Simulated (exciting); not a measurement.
# ZrO2: the O K edge from the Bethe–Salpeter equation

Aim: the O K absorption edge of ZrO2 with the electron–hole interaction treated explicitly, and what each term of the kernel does.

Main program and level: exciting sodium; X-ray absorption, core-level Bethe-Salpeter equation, exchange and statically screened direct term, Tamm-Dancoff, all-electron LAPW+lo PBE.

## Step 1: The starting structure

Symmetry: P4_2/nmc, No. 137, tetragonal system. Conventional cell: a = 3.596 Å, b = 3.596 Å, c = 5.177 Å, α = 90.00°, β = 90.00°, γ = 90.00°. Nearest to Zr lie 8 O at 2.08 to 2.37 Å. Nearest to O lie 4 Zr at 2.08 to 2.37 Å. Farther neighbours and most contacts between anions are not listed.

Structure file:

```xyz
6
Lattice="3.5961 0.0000 0.0000 0.0000 3.5961 0.0000 0.0000 0.0000 5.1770" Properties=species:S:1:pos:R:3 pbc="T T T"
Zr    1.7980    1.7980    2.5885
Zr    0.0000    0.0000    0.0000
O     1.7980    0.0000    4.1261
O     1.7980    0.0000    1.5376
O     0.0000    1.7980    3.6394
O     0.0000    1.7980    1.0509
```

Differences between curves are given as r.m.s. difference over r.m.s. height.

## Step 2: Ground state

The species files are the program's own, with muffin-tin radii set in the input.

input.xml

```
<input>
  <title>ZrO2</title>
  <structure speciespath="." autormt="false" epslat="1.0e-5">
    <crystal>
      <basevect>6.7956441155 0.0000000000 0.0000000000</basevect>
      <basevect>0.0000000000 6.7956441155 0.0000000000</basevect>
      <basevect>0.0000000000 0.0000000000 9.7831121454</basevect>
    </crystal>
    <species speciesfile="Zr.xml" rmt="2.213">
      <atom coord="0.5000000000 0.5000000000 0.5000000000"/>
      <atom coord="0.0000000000 0.0000000000 0.0000000000"/>
    </species>
    <species speciesfile="O.xml" rmt="1.604">
      <atom coord="0.5000000000 0.0000000000 0.7970000000"/>
      <atom coord="0.5000000000 0.0000000000 0.2970000000"/>
      <atom coord="0.0000000000 0.5000000000 0.7030000000"/>
      <atom coord="0.0000000000 0.5000000000 0.2030000000"/>
    </species>
  </structure>
  <groundstate do="fromscratch" xctype="GGA_PBE" ngridk="4 4 3" rgkmax="7" gmaxvr="14" nempty="8" swidth="0.001" maxscl="100" epsengy="1e-5"/>
</input>
```

On the command line:

```
$ OMP_NUM_THREADS=1 mpirun -n 2 exciting
```

The program printed:

```text
EXCITING SODIUM started
********************************************************************************
* Ground-state run starting from atomic densities                              *
********************************************************************************
+ Starting initialization                                                      +
 Lattice vectors (cartesian) :
      6.7956441155      0.0000000000      0.0000000000
      0.0000000000      6.7956441155      0.0000000000
      0.0000000000      0.0000000000      9.7831121454
 Reciprocal lattice vectors (cartesian) :
      0.9245901051      0.0000000000      0.0000000000
      0.0000000000      0.9245901051      0.0000000000
      0.0000000000      0.0000000000      0.6422481122
 Unit cell volume                           :     451.7917393763
 Brillouin zone volume                      :       0.5490366287
 Species :    1 (Zr)
     parameters loaded from                 :    Zr.xml
     name                                   :    zirconium
     nuclear charge                         :     -40.00000000
     electronic charge                      :      40.00000000
     atomic mass                            :  166291.17910000
     muffin-tin radius                      :       2.21300000
     # of radial points in muffin-tin       :     400
     atomic positions (lattice) :
       1 :   0.00000000  0.00000000  0.00000000
       2 :   0.50000000  0.50000000  0.50000000
 Species :    2 (O)
     parameters loaded from                 :    O.xml
     name                                   :    oxygen
     nuclear charge                         :      -8.00000000
     electronic charge                      :       8.00000000
     atomic mass                            :   29165.12203000
     muffin-tin radius                      :       1.60400000
     # of radial points in muffin-tin       :     250
     atomic positions (lattice) :
       1 :   0.00000000  0.50000000  0.29700000
       2 :   0.00000000  0.50000000  0.79700000
       3 :   0.50000000  0.00000000  0.20300000
       4 :   0.50000000  0.00000000  0.70300000
 Total number of atoms per unit cell        :       6
 Spin treatment                             :    spin-unpolarised
 Number of Bravais lattice symmetries       :      16
 Number of crystal symmetries               :      16
 k-point grid                               :       4    4    3
 Total number of k-points                   :      12
 k-point set is reduced with crystal symmetries
 R^MT_min * |G+k|_max (rgkmax)              :       7.00000000
 Species with R^MT_min                      :       2 (O)
 Maximum |G+k| for APW functions            :       4.36408978
 Maximum |G| for potential and density      :      14.00000000
 G-vector grid sizes                        :      32    32    45
 Total number of G-vectors                  :   20919
 Maximum angular momentum used for
     APW functions                          :       8
     computing H and O matrix elements      :       8
     potential and density                  :       8
     inner part of muffin-tin               :       2
 Total nuclear charge                       :    -112.00000000
 Total electronic charge                    :     112.00000000
 Total core charge                          :      64.00000000
 Total valence charge                       :      48.00000000
 Number of empty states                     :       8
 Total number of valence states             :      33
 Maximum Hamiltonian size                   :     691
 Maximum number of plane-waves              :     649
 Total number of local-orbitals             :      42
 Exchange-correlation type                  :      20
     Perdew-Burke-Ernzerhof, Phys. Rev. Lett. 77, 3865 (1996)
     Generalised gradient approximation (GGA)
 Smearing scheme                            :    Gaussian
 Smearing width                             :       0.00100000
 Using multisecant Broyden potential mixing
+ Ending initialization                                                        +
********************************************************************************
* Groundstate module started                                                   *
********************************************************************************
 Output level for this task is set to normal
+ Self-consistent loop started                                                 +
 Density and potential initialised from atomic data
+ SCF iteration number :    1                                                  +
 Total energy                               :     -7494.18819630
 _______________________________________________________________
 Fermi energy                               :         0.29723082
 Kinetic energy                             :      7748.50865689
 Coulomb energy                             :    -14978.57422605
 Exchange energy                            :      -258.94446500
 Correlation energy                         :        -5.17816214
 DOS at Fermi energy (states/Ha/cell)       :         0.00000000
 Electron charges :
     core                                   :        64.00000000
     core leakage                           :         0.00009194
     valence                                :        48.00000000
     interstitial                           :         7.91279801
     charge in muffin-tin spheres :
                  atom     1    Zr          :        36.34783926
                  atom     2    Zr          :        36.34783926
                  atom     3     O          :         7.84788087
                  atom     4     O          :         7.84788087
                  atom     5     O          :         7.84788087
                  atom     6     O          :         7.84788087
     total charge in muffin-tins            :       104.08720199
     total charge                           :       112.00000000
 Estimated fundamental gap                  :         0.28034190
        valence-band maximum at    4      0.2500  0.2500  0.0000
     conduction-band minimum at    1      0.0000  0.0000  0.0000
[... further iterations ...]
| Convergence targets achieved. Performing final SCF iteration                 +
 Total energy                               :     -7499.91890961
 _______________________________________________________________
 Fermi energy                               :         0.35527487
 Kinetic energy                             :      7738.97913271
 Coulomb energy                             :    -14975.83257186
 Exchange energy                            :      -257.85253157
 Correlation energy                         :        -5.21293890
 DOS at Fermi energy (states/Ha/cell)       :         0.00000000
 Electron charges :
     core                                   :        64.00000000
     core leakage                           :         0.00008857
     valence                                :        48.00000000
     interstitial                           :         9.15777268
     charge in muffin-tin spheres :
                  atom     1    Zr          :        36.89399259
                  atom     2    Zr          :        36.89399259
                  atom     3     O          :         7.26356054
                  atom     4     O          :         7.26356054
                  atom     5     O          :         7.26356054
                  atom     6     O          :         7.26356054
     total charge in muffin-tins            :       102.84222732
     total charge                           :       112.00000000
 Estimated fundamental gap                  :         0.14815895
        valence-band maximum at    4      0.2500  0.2500  0.0000
     conduction-band minimum at    1      0.0000  0.0000  0.0000
+ Self-consistent loop stopped                                                 +
 STATE.OUT is written
********************************************************************************
* Groundstate module stopped                                                   *
********************************************************************************
 Total time spent (seconds)                 :        72.44
| EXCITING SODIUM stopped                                                      =
```

Run time: 74 s. Hardware: 2 MPI ranks of Arm Neoverse V2, shared host.

The mesh shows a gap of 4.03 eV. Core levels (Dirac, from the valence top):

```
atom  level  energy (eV)
  Zr  2s1/2      -2461.4
  Zr  2p1/2      -2252.5
  Zr  2p3/2      -2166.6
  Zr  3s1/2       -397.5
  Zr  3p1/2       -319.8
  Zr  3p3/2       -306.1
  Zr  3d3/2       -169.1
  Zr  3d5/2       -166.6
   O  1s1/2       -503.6
```

## Step 3: A richer basis for the empty states

Each species file gets more local orbitals, built from u and its energy derivative at 0.15 Ha and u at 0.9 Ha.

input.xml is that of step 2.

SPECIES.xml, added lines

```
<lo l="L">  <!-- L = 0, 1, 2 -->
  <wf matchingOrder="0" trialEnergy="0.1500" searchE="false"/>
  <wf matchingOrder="1" trialEnergy="0.1500" searchE="false"/>
  <wf matchingOrder="0" trialEnergy="0.9000" searchE="false"/>
</lo>
```

On the command line:

```
$ OMP_NUM_THREADS=1 mpirun -n 2 exciting
```

The program printed:

```text
EXCITING SODIUM started
********************************************************************************
* Ground-state run starting from atomic densities                              *
********************************************************************************
+ Starting initialization                                                      +
[... lattice and species ...]
 Spin treatment                             :    spin-unpolarised
 Number of Bravais lattice symmetries       :      16
[...]
valence-band maximum at    4      0.2500  0.2500  0.0000
     conduction-band minimum at    1      0.0000  0.0000  0.0000
+ Self-consistent loop stopped                                                 +
 STATE.OUT is written
********************************************************************************
* Groundstate module stopped                                                   *
********************************************************************************
 Total time spent (seconds)                 :        74.53
| EXCITING SODIUM stopped                                                      =
[key lines of the parts left out:]
Total energy                               :     -7499.92061076
Fermi energy                               :         0.35581988
```

Run time: 76 s. Hardware: 2 MPI ranks.

Against the first ground state the total energy moves by -8 meV an atom and the gap by 0.00 eV.

(Part 1 of 3 ends here.)

[Banner, clock and machine lines of the logs are left out without a mark of their own.]

[Logs are printed without paths, hosts, clocks, repeated set-up lines and the standing remarks that a program may print on its own settings, such as how far it seeks lower states.]

[Hosts, paths, dates, database ids (printed as entryN), source tags and the programs' standing remarks are cut or masked in the printed files.]
